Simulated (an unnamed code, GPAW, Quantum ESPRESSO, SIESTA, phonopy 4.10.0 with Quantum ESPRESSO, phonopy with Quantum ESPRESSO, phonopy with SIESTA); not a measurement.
## ZrC (Fm-3m): bases and programs for finite displacements

Aim: the phonons of ZrC (Fm-3m) from the forces of several programs and bases.

Calculated with Quantum ESPRESSO 7.5; DFT PBEsol, plane waves, GBRV ultrasoft pseudopotentials (first level).

The database entry behind the starting cell differs from later determinations by our own check (an axis about 0.7 % long against later determinations), so it need not match the best structure at ambient conditions.

## Step 1: The structure

Symmetry: Fm-3m, No. 225, cubic system. Conventional cell: a = 4.730 Å, b = 4.730 Å, c = 4.730 Å, α = 90.00°, β = 90.00°, γ = 90.00°. Nearest to Zr lie 6 C at 2.37 Å. C has 6 Zr at 2.37 Å nearest. Farther neighbours are not listed.

## Step 2: A probe with smearing

A cheap run with smearing and empty bands tells whether the crystal has a gap, which sets the smearing width and the k meshes later on.

This step: DFT PBEsol, scalar-relativistic, plane waves, PAW; PAW set soft_1 (unnamed code).

Contents of input.yaml:

```yaml
crystal:
  lattice:
    - [-2.365, 0.0, 2.365]
    - [0.0, 2.365, 2.365]
    - [-2.365, 2.365, 0.0]
  atoms:
    - { symbol: Zr, position: [0.5, 0.5, 0.5] }
    - { symbol: C, position: [0.0, 0.0, 0.0] }
kpoints:
  mp_grid: { grid: [6, 6, 6] }
hamiltonian:
  xc: pbesol
  pseudopotentials: { kind: paw, paw: { folder: soft_1 }, xc_functional: pbe }
scf:
  occupations: { method: gaussian, width: 0.1 }
output:
  forces: true
  stress: true
  eigenvalues: true
```

Command:

```sh
dft run input.yaml --threads 4 --pin off --max-ram 17408MiB --backend cpu --events-out ev --progress --plain --runs-dir out
```

Numbers of over 12 decimals in the logs are rounded to 6 here.

The log of the run:

```text
Engine: dft, aarch64-unknown-linux-gnu
Pseudopotentials: kind: paw
Pseudopotential: Zr, paw, valence charge 12, recommended cutoff 420 eV (normal), soft_1/Zr.paw
Pseudopotential: C, paw, valence charge 4, recommended cutoff 420 eV (normal), soft_1/C.paw
Functional definition: PBEsol
  exchange = pbesol_x
  correlation = pbesol_c
Crystal: 2 atoms, lattice volume = 26.456 Å³
Basis set: ecut = 420 eV, 531 PW (Γ), exchange–correlation on 48×48×48 points (8 copies of the dense FFT grid, shifted against one another)
Bands: 12, of which v1, the nominal top of the filled ones, is band 8 counted from 1 (7 counted from 0)
Symmetry: 48 space group operations
Space group: Fm-3m (ITA 225), of the structure as read, at distance tolerance 3.0e-5 Å
k-points: 16 of 216
Non-local potential: Zr, projectors of the file, l = 0: 3, l = 1: 2, l = 2: 2, l = 3: 1
Non-local potential: C, projectors of the file, l = 0: 2, l = 1: 2, l = 2: 1
[...]
E_ewald      = -1275.863827
  E_core_change = 0.186821  (= ΣΔE_core)
  E_smearing   = -0.000697  (= −TS)
  E_closure    = 0.000000  (closes the sum)
  Σ components = -4377.158216   (vs F -4377.158216, Δ=0.00e0)
--- Forces (eV/Å), atoms counted from 1 ---
  atom   1  Zr    -0.00000000    -0.00000000     0.00000000
  atom   2  C      0.00000000     0.00000000     0.00000000
  max |Σ_I F_I| component: 3.65e-29 eV/Å
--- Stress (GPa, compression-positive) ---
       -8.338209       0.000000      -0.000000
        0.000000      -8.338209      -0.000000
        0.000000      -0.000000      -8.338209
  P = ⅓ Tr σ = -8.3382 GPa (-83.382 kbar)
--- Band table (eV; the first three rows and the last of 16) ---
  k-point 0: bands = [... 4 lower, 3.1917, 15.3642, 15.3642, 15.3642, 15.4527, 15.4527, 15.4527, 17.1549]
  k-point 1: bands = [... 4 lower, 3.7838, 12.9952, 13.5450, 13.5450, 16.2122, 16.2122, 16.6473, 19.4634]
  k-point 2: bands = [... 4 lower, 5.1876, 10.5010, 12.0502, 12.0502, 17.7252, 17.7252, 17.8140, 22.5969]
  k-point 15: bands = [... 4 lower, 4.8768, 12.1316, 12.1475, 12.3607, 16.2191, 18.9052, 19.9460, 20.5382]
[key lines of the parts left out:]
SCF converged after 6 iterations
Free energy (F): -4377.158216 eV
Fermi energy:    14.332318 eV
```

Elapsed: 0.76 s, on 4 threads of Arm Neoverse V2, shared host; peak memory 0.26 GiB; 1.1 s of CPU time.

Worked out from the results:

```yaml
pressure: -8.338 GPa
volume_per_atom: 13.23 Å³
gap_on_the_k_mesh: 0 eV
```

No gap opens on this mesh, so smearing is kept; the start stands at -8.3 GPa.

## Step 3: The level's own cell, Quantum ESPRESSO PBEsol

A level has its own equilibrium cell, which is sought here; levels that aren't relaxed below take the first one's cell. Plane waves with GBRV ultrasoft potentials: the basis doesn't move with the atoms and converges with the cutoff.

This step: DFT PBEsol, plane waves, GBRV ultrasoft pseudopotentials (Quantum ESPRESSO 7.5).

Contents of relax.py:

```python
import os
import numpy as np
from ase.io import read, write
from ase.calculators.espresso import Espresso, EspressoProfile
from ase.constraints import FixSymmetry
from ase.optimize import BFGS
from ase.filters import FrechetCellFilter

def calculator(label):
    return Espresso(profile=EspressoProfile(command='mpirun -n 4 pw.x -nk 4', pseudo_dir=os.path.abspath('pseudo')), directory=label,
                    pseudopotentials={'Zr': 'Zr.upf', 'C': 'C.upf'}, kpts=(16, 16, 16),
                    input_data=dict(ecutwfc=61.0, ecutrho=366.0, occupations='smearing', smearing='fd', degauss=0.00735, conv_thr=1e-10,
                                    mixing_beta=0.7, electron_maxstep=200, tprnfor=True, tstress=True))

atoms = read('POSCAR')
atoms.set_constraint(FixSymmetry(atoms, symprec=1e-3))
atoms.calc = calculator('relax')
opt = BFGS(FrechetCellFilter(atoms), trajectory='relax.traj')
if not opt.run(fmax=0.002, steps=80):
    raise RuntimeError('relaxation not converged')
print('cell', atoms.cell.cellpar().round(4), 'volume per atom', round(atoms.get_volume() / len(atoms), 4))
```

Contents of POSCAR:

```
Zr C 
 1.0000000000000000
    -2.3650000000000002    0.0000000000000000    2.3650000000000002
     0.0000000000000000    2.3650000000000002    2.3650000000000002
    -2.3650000000000002    2.3650000000000002    0.0000000000000000
 Zr  C  
   1   1
Direct
  0.5000000000000000  0.5000000000000000  0.5000000000000000
 -0.0000000000000000  0.0000000000000000 -0.0000000000000000
```

Command:

```sh
python relax.py
```

The log of the run:

```text
[clock times left out]
Step          Energy          fmax
BFGS:    0    -1506.708814        0.707613
BFGS:    1    -1506.726153        0.441850
BFGS:    2    -1506.736720        0.018909
BFGS:    3    -1506.736748        0.000467
cell [ 3.301  3.301  3.301 60.    60.    60.   ] volume per atom 12.7177
```

The steps of the relaxation:

| step | energy less that of the first step (eV) | volume (Å³) |
| --- | --- | --- |
| 1 | 0.0000 | 26.46 |
| 2 | -0.0173 | 26.06 |
| 3 | -0.0279 | 25.41 |
| 4 | -0.0279 | 25.44 |

| conventional cell, symmetrised | before | after | change |
| --- | --- | --- | --- |
| a (Å) | 4.730 | 4.668 | -1.3 % |
| b (Å) | 4.730 | 4.668 | -1.3 % |
| c (Å) | 4.730 | 4.668 | -1.3 % |
| volume (Å³/atom) | 13.23 | 12.72 | -3.9 % |

Final coordinates:

```xyz
2
Lattice="-2.3342 0.0000 2.3342 0.0000 2.3342 2.3342 -2.3342 2.3342 0.0000" Properties=species:S:1:pos:R:3 pbc="T T T"
Zr   -2.3342    2.3342    2.3342
C     0.0000    0.0000    0.0000
```

Numbers from this step:

```yaml
volume_per_atom: 12.72 Å³
```

The cutoff is raised for this step, since the stress converges more slowly than the forces and a low one would shrink the cell.

## Step 4: Forces on displaced supercells, Quantum ESPRESSO PBEsol (own cell)

Moving one atom of a 2×2×2 supercell by 0.03 Å and reading all forces gives a row of force constants; symmetry keeps the number of cells small.

Contents of forces.py:

```python
import os
import numpy as np
from ase.io import read, write
from ase.calculators.espresso import Espresso, EspressoProfile
from glob import glob

def calculator(label):
    return Espresso(profile=EspressoProfile(command='mpirun -n 4 pw.x -nk 4', pseudo_dir=os.path.abspath('pseudo')), directory=label,
                    pseudopotentials={'Zr': 'Zr.upf', 'C': 'C.upf'}, kpts=(7, 7, 7),
                    input_data=dict(ecutwfc=45.0, ecutrho=270.0, occupations='smearing', smearing='fd', degauss=0.00735, conv_thr=1e-10,
                                    mixing_beta=0.7, electron_maxstep=200, tprnfor=True, tstress=False))

forces = []
for name in sorted(glob('POSCAR-*')):
    atoms = read(name, format='vasp')
    atoms.calc = calculator(name.replace('POSCAR', 'disp'))
    forces.append(atoms.get_forces())
    print(name, 'energy', round(atoms.get_potential_energy(), 6), 'eV  largest force', round(float(abs(forces[-1]).max()), 5), 'eV/A', flush=True)
np.save('forces.npy', np.array(forces))
```

Contents of POSCAR:

```
Zr C 
 1.0000000000000000
    -2.3341907000000006    0.0000000000000000    2.3341907000000011
     0.0000000000000000    2.3341907000000011    2.3341907000000011
    -2.3341907000000006    2.3341907000000011    0.0000000000000000
 Zr  C  
   1   1
Direct
  0.4999999999999999  0.5000000000000001  0.4999999999999999
  0.0000000000000000  0.0000000000000000 -0.0000000000000000
```

Contents of displace.py:

```python
import phonopy
from phonopy.interface.calculator import read_crystal_structure, write_supercells_with_displacements

cell, info = read_crystal_structure('POSCAR', interface_mode='vasp')
ph = phonopy.Phonopy(cell, supercell_matrix=[2, 2, 2], primitive_matrix='P')
ph.generate_displacements(distance=0.03)
write_supercells_with_displacements('vasp', ph.supercell, ph.supercells_with_displacements)
ph.save('phonopy_disp.yaml')
print(len(ph.supercells_with_displacements), 'displaced supercells of', len(ph.supercell), 'atoms')
```

Command:

```sh
python displace.py
python forces.py
```

The log of the run:

```text
POSCAR-001 energy -12053.868795 eV  largest force 0.38116 eV/A
POSCAR-002 energy -12053.871297 eV  largest force 0.26309 eV/A
```

Hardware: 4 MPI ranks.

The largest force components lie between 0.26 and 0.38 eV/Å. The forces are taken at 45 Ry, well under the cutoff of the relaxation, so they carry a larger basis error.

## Step 5: Force constants by phonopy, Quantum ESPRESSO PBEsol (own cell)

Forces over shifts give the constants, symmetry fills in the rest, and the drift of the forces is removed so that the acoustic modes vanish at Γ. Only wavevectors that fit the supercell are exact.

Contents of phonons.py:

```python
import numpy as np
import phonopy

ph = phonopy.load('phonopy_disp.yaml', produce_fc=False, is_nac=False)
f = np.load('forces.npy')
ph.forces = f - f.mean(axis=1, keepdims=True)
ph.produce_force_constants()
ph.symmetrize_force_constants()
ph.run_mesh([2, 2, 2], is_gamma_center=True)
for q, w, x in zip(ph.mesh.qpoints, ph.mesh.weights, ph.mesh.frequencies):
    print('q', np.round(q, 4), 'weight', w, 'THz', np.round(x, 3))
ph.run_mesh([15, 15, 15], is_gamma_center=True)
ph.run_thermal_properties(temperatures=[100, 300], cutoff_frequency=0.05)
for t, F, S, C in zip(*ph.thermal_properties.thermal_properties):
    print(f'T {t:.0f} K  F {F:.3f} kJ/mol  S {S:.3f} J/K/mol  Cv {C:.3f} J/K/mol')
```

Command:

```sh
python phonons.py
```

The log of the run:

```text
q [0. 0. 0.] weight 1 THz [ 0.     0.     0.    13.287 13.287 13.287]
q [-0.5  0.   0. ] weight 4 THz [ 5.692  5.692  9.86  15.855 15.855 19.949]
q [-0.5 -0.5  0. ] weight 3 THz [ 6.417  6.417  8.063 14.098 14.098 16.302]
T 100 K  F 13.342 kJ/mol  S 5.371 J/K/mol  Cv 12.413 J/K/mol
T 300 K  F 9.492 kJ/mol  S 32.872 J/K/mol  Cv 37.593 J/K/mol
```

Worked out from the results:

* share of modes beyond 3i cm⁻¹ on the dense interpolated mesh: 0
* mean frequency: 375.7 cm⁻¹
* Debye temperature (second moment): 759 K
* logarithmic mean frequency: 337.3 cm⁻¹
* lowest frequency on the path: 0 cm⁻¹
* highest optical zone-centre mode (no LO-TO term): 443.2 cm⁻¹
* lowest optical zone-centre mode: 443.2 cm⁻¹
* lowest mode on the q mesh (acoustic ones at the zone centre apart): 189.9 cm⁻¹
* zero-point energy per atom: 69.88 meV
* heat capacity at 300 K: 18.8 J/(mol atoms K)
* vibrational entropy at 300 K: 16.45 J/(mol atoms K)

No LO-TO term; unit eigenvectors of the mass-weighted matrix. Modes at Γ, with each element's share of the kinetic energy:

| mode | frequency (cm⁻¹) | symmetry | Zr % | C % |
| --- | --- | --- | --- | --- |
| 1 | 0.0 | T1u | 88 | 12 |
| 2 | 0.0 | T1u | 88 | 12 |
| 3 | 0.0 | T1u | 88 | 12 |
| 4 | 443.2 | T1u | 12 | 88 |
| 5 | 443.2 | T1u | 12 | 88 |
| 6 | 443.2 | T1u | 12 | 88 |

Displacements in mode 5 (443.2 cm⁻¹), the largest set to 1:
```
Zr1 -0.02  0.05 -0.13
C2   0.17 -0.41  1.00
```

Frequencies (cm⁻¹) at each irreducible wavevector; negative means imaginary. Frequencies by wavevector:

| q (fractions) | star | mode 1 | mode 2 | mode 3 | mode 4 | mode 5 | mode 6 |
| --- | --- | --- | --- | --- | --- | --- | --- |
| 0 0 0 | 1 | 0 | 0 | 0 | 443.2 | 443.2 | 443.2 |
| -0.5 0 0 | 4 | 189.9 | 189.9 | 328.9 | 528.9 | 528.9 | 665.4 |
| -0.5 -0.5 0 | 3 | 214 | 214 | 268.9 | 470.3 | 470.3 | 543.8 |

Phonopy, no LO-TO term. Phonon branches along the path, in cm⁻¹:

| point | branch 1 | branch 2 | branch 3 | branch 4 | branch 5 | branch 6 |
| --- | --- | --- | --- | --- | --- | --- |
| Γ | 0 | 0 | 0 | 443 | 443 | 443 |
| halfway | 180 | 180 | 216 | 489 | 489 | 525 |
| X | 214 | 214 | 269 | 470 | 470 | 544 |
| halfway | 211 | 227 | 268 | 476 | 492 | 548 |
| U | 204 | 256 | 263 | 487 | 540 | 556 |
| jump to K | 204 | 256 | 263 | 487 | 540 | 556 |
| halfway | 150 | 200 | 254 | 483 | 520 | 570 |
| Γ | 0 | 0 | 0 | 443 | 443 | 443 |
| halfway | 146 | 146 | 242 | 485 | 485 | 561 |
| L | 190 | 190 | 329 | 529 | 529 | 665 |
| halfway | 197 | 223 | 301 | 509 | 535 | 614 |
| W | 225 | 252 | 252 | 506 | 542 | 542 |
| halfway | 220 | 228 | 266 | 488 | 500 | 550 |
| X | 214 | 214 | 269 | 470 | 470 | 544 |

The phonon branches as a text plot (rows in cm⁻¹):

```
    652 |                                       *****
    624 |                                     **     **
    596 |                   ****             *         *
    568 |                *****  *           *           **
    541 |       **********    ** *         *     ****************
    513 |     **        *       ***       *   ***  ***********
    485 |   ********* **************     * ***               ***
    457 | ***        *            ***** ***                     *
    430 |*                             *
    402 |
    374 |
    347 |
    319 |                                      *******
    291 |                   ***               *       **
    263 |         ***********  **            *          *********
    236 |       **     **    **  *          *         *********
    208 |      * ***********   ** *        *       *******   ****
    180 |     ***           ***  *        *   *******
    152 |    **                ** **        **
    125 |   **                   ***     * *
     97 |  **                      **   ***
     69 |  *                        *** *
     42 | *                          **
     14 |*                             *
         Γ           X  U|K            Γ         L        W     X
```

The phonon density of states has structure finer than the step of the table below, so its rows give means over 20 cm⁻¹, whole bins alone (the curve runs from -10 to 694 cm⁻¹). Peaks (cm⁻¹: height): C 499.4: 0.0435; Zr 198.2: 0.0327, 269.0: 0.0220.

Phonopy on the run's constants, 21x21x21 mesh, Gaussian sigma 5.0 cm-1. Table of phonon density of states by wavenumber; means over each step; values in 1/cm⁻¹/cell:

| wavenumber (cm⁻¹) | C | Zr |
| --- | --- | --- |
| 0 | 0 | 1.3e-5 |
| 20 | 1.2e-6 | 2.3e-5 |
| 40 | 2.1e-5 | 1.6e-4 |
| 60 | 4.5e-5 | 3.9e-4 |
| 80 | 6.2e-5 | 6.3e-4 |
| 100 | 1.2e-4 | 0.00131 |
| 120 | 1.6e-4 | 0.00230 |
| 140 | 2.0e-4 | 0.00406 |
| 160 | 2.4e-4 | 0.00787 |
| 180 | 2.4e-4 | 0.0182 |
| 200 | 2.0e-4 | 0.0314 |
| 220 | 1.2e-4 | 0.0228 |
| 240 | 7.0e-5 | 0.0148 |
| 260 | 6.0e-5 | 0.0153 |
| 280 | 4.5e-5 | 0.0168 |
| 300 | 1.8e-5 | 0.00860 |
| 320 | 2.8e-6 | 0.00354 |
| 340 | 0 | 1.8e-4 |
| 360 | 0 | 0 |
| 380 | 0 | 0 |
| 400 | 0 | 0 |
| 420 | 7.5e-7 | 0 |
| 440 | 5.5e-4 | 6.1e-5 |
| 460 | 0.00398 | 2.9e-4 |
| 480 | 0.0184 | 4.4e-4 |
| 500 | 0.0377 | 3.8e-4 |
| 520 | 0.0238 | 1.8e-4 |
| 540 | 0.0211 | 9.9e-5 |
| 560 | 0.0145 | 6.6e-5 |
| 580 | 0.0104 | 4.8e-5 |
| 600 | 0.00834 | 3.1e-5 |
| 620 | 0.00516 | 1.3e-5 |
| 640 | 0.00320 | 2.2e-6 |
| 660 | 0.00117 | 0 |
| 680 | 2.9e-5 | 0 |

Harmonic thermodynamic functions per atom, summed by phonopy over a mesh off the zone centre; melting is ignored. Thermodynamic functions:

| T (K) | F_vib (meV/atom) | S (J/mol-atom/K) | C_V (J/mol-atom/K) |
| --- | --- | --- | --- |
| 0 | 69.88 | 0 | 0 |
| 50 | 69.84 | 0.338 | 1.258 |
| 100 | 69.13 | 2.694 | 6.21 |
| 200 | 62.79 | 9.695 | 14.31 |
| 300 | 49.16 | 16.45 | 18.8 |
| 400 | 29.04 | 22.21 | 21.09 |
| 500 | 3.44 | 27.06 | 22.34 |
| 600 | -26.81 | 31.21 | 23.08 |
| 700 | -61.06 | 34.8 | 23.55 |
| 800 | -98.8 | 37.97 | 23.86 |
| 900 | -139.6 | 40.79 | 24.08 |
| 1000 | -183.3 | 43.34 | 24.24 |

The lowest mode on the 2×2×2 mesh, acoustic ones at Γ apart, lies at 190 cm⁻¹.

## Step 6: Relaxing the cell, SIESTA PBEsol DZP

A level has its own equilibrium cell, which is sought here; levels that aren't relaxed below take the first one's cell. Strictly confined atomic orbitals (DZP) keep the basis small; forces then carry an error of the basis and a ripple from the real-space grid.

This step: DFT PBEsol, numerical atomic orbitals (DZP), PseudoDojo norm-conserving pseudopotentials converted to PSML (SIESTA 5.4.2).

Contents of relax.py:

```python
import os
import numpy as np
from ase.io import read, write
from ase.units import Rydberg
from ase.calculators.siesta import Siesta
from ase.calculators.siesta.parameters import Species
from ase.constraints import FixSymmetry
from ase.optimize import BFGS
from ase.filters import FrechetCellFilter

def calculator(label):
    return Siesta(label='siesta', directory=label, command='mpirun -n 4 siesta < PREFIX.fdf > PREFIX.out', xc='PBEsol', basis_set='DZP',
                  energy_shift=0.02 * Rydberg, mesh_cutoff=800 * Rydberg, spin='non-polarized', pseudo_path=os.path.abspath('pseudo'), symlink_pseudos=True,
                  species=[Species(symbol=e, basis_set='DZP', pseudopotential=e + '.psml') for e in ['Zr', 'C']],
                  fdf_arguments={'kgrid.MonkhorstPack': ['16 0 0 0.0', '0 16 0 0.0', '0 0 16 0.0'], 'SCF.DM.Tolerance': 1e-6, 'MaxSCFIterations': 200, 'SCF.MustConverge': True,
                                 'ElectronicTemperature': '0.1 eV', 'SCF.Mixer.Weight': 0.2, 'SCF.Mixer.History': 8, 'Diag.ParallelOverK': True,
                                 'Grid.CellSampling': ['0.5 0.5 0.0', '0.5 0.0 0.5', '0.0 0.5 0.5']})

atoms = read('POSCAR')
atoms.set_constraint(FixSymmetry(atoms, symprec=1e-3))
atoms.calc = calculator('relax')
opt = BFGS(FrechetCellFilter(atoms), trajectory='relax.traj')
if not opt.run(fmax=0.002, steps=80):
    raise RuntimeError('relaxation not converged')
print('cell', atoms.cell.cellpar().round(4), 'volume per atom', round(atoms.get_volume() / len(atoms), 4))
```

POSCAR is that of step 4.

Command:

```sh
python relax.py
```

The log of the run:

```text
[clock times left out]
Step          Energy          fmax
BFGS:    0    -1540.738271        0.204875
BFGS:    1    -1540.739702        0.120046
BFGS:    2    -1540.740456        0.000776
cell [ 3.2894  3.2894  3.2894 60.     60.     60.    ] volume per atom 12.5836
```

Step by step:

| step | energy less that of the first step (eV) | volume (Å³) |
| --- | --- | --- |
| 1 | 0.0000 | 25.44 |
| 2 | -0.0014 | 25.32 |
| 3 | -0.0022 | 25.17 |

| conventional cell, symmetrised | before | after | change |
| --- | --- | --- | --- |
| a (Å) | 4.668 | 4.652 | -0.4 % |
| b (Å) | 4.668 | 4.652 | -0.4 % |
| c (Å) | 4.668 | 4.652 | -0.4 % |
| volume (Å³/atom) | 12.72 | 12.58 | -1.1 % |

Final coordinates:

```
Zr C
1.0
    -2.32596    0.00000    2.32596
     0.00000    2.32596    2.32596
    -2.32596    2.32596    0.00000
Zr C
1 1
Direct
  0.50000 0.50000 0.50000
  0.00000 0.00000 0.00000
```

Worked out from the results:

| Item | Value |
| --- | --- |
| volume per atom | 12.58 Å³ |

Its volume is 1.1 % below that of the first level.

[end of part 1 of 2]

[Host names and launcher messages were left out of these logs when they were recorded.]

[Logs are printed without paths, hosts, clocks, repeated set-up lines and the standing remarks that a program may print on its own settings, such as how far it seeks lower states.]

[Hosts, paths, dates, database ids (printed as entryN), source tags and the programs' standing remarks are cut or masked in the printed files.]
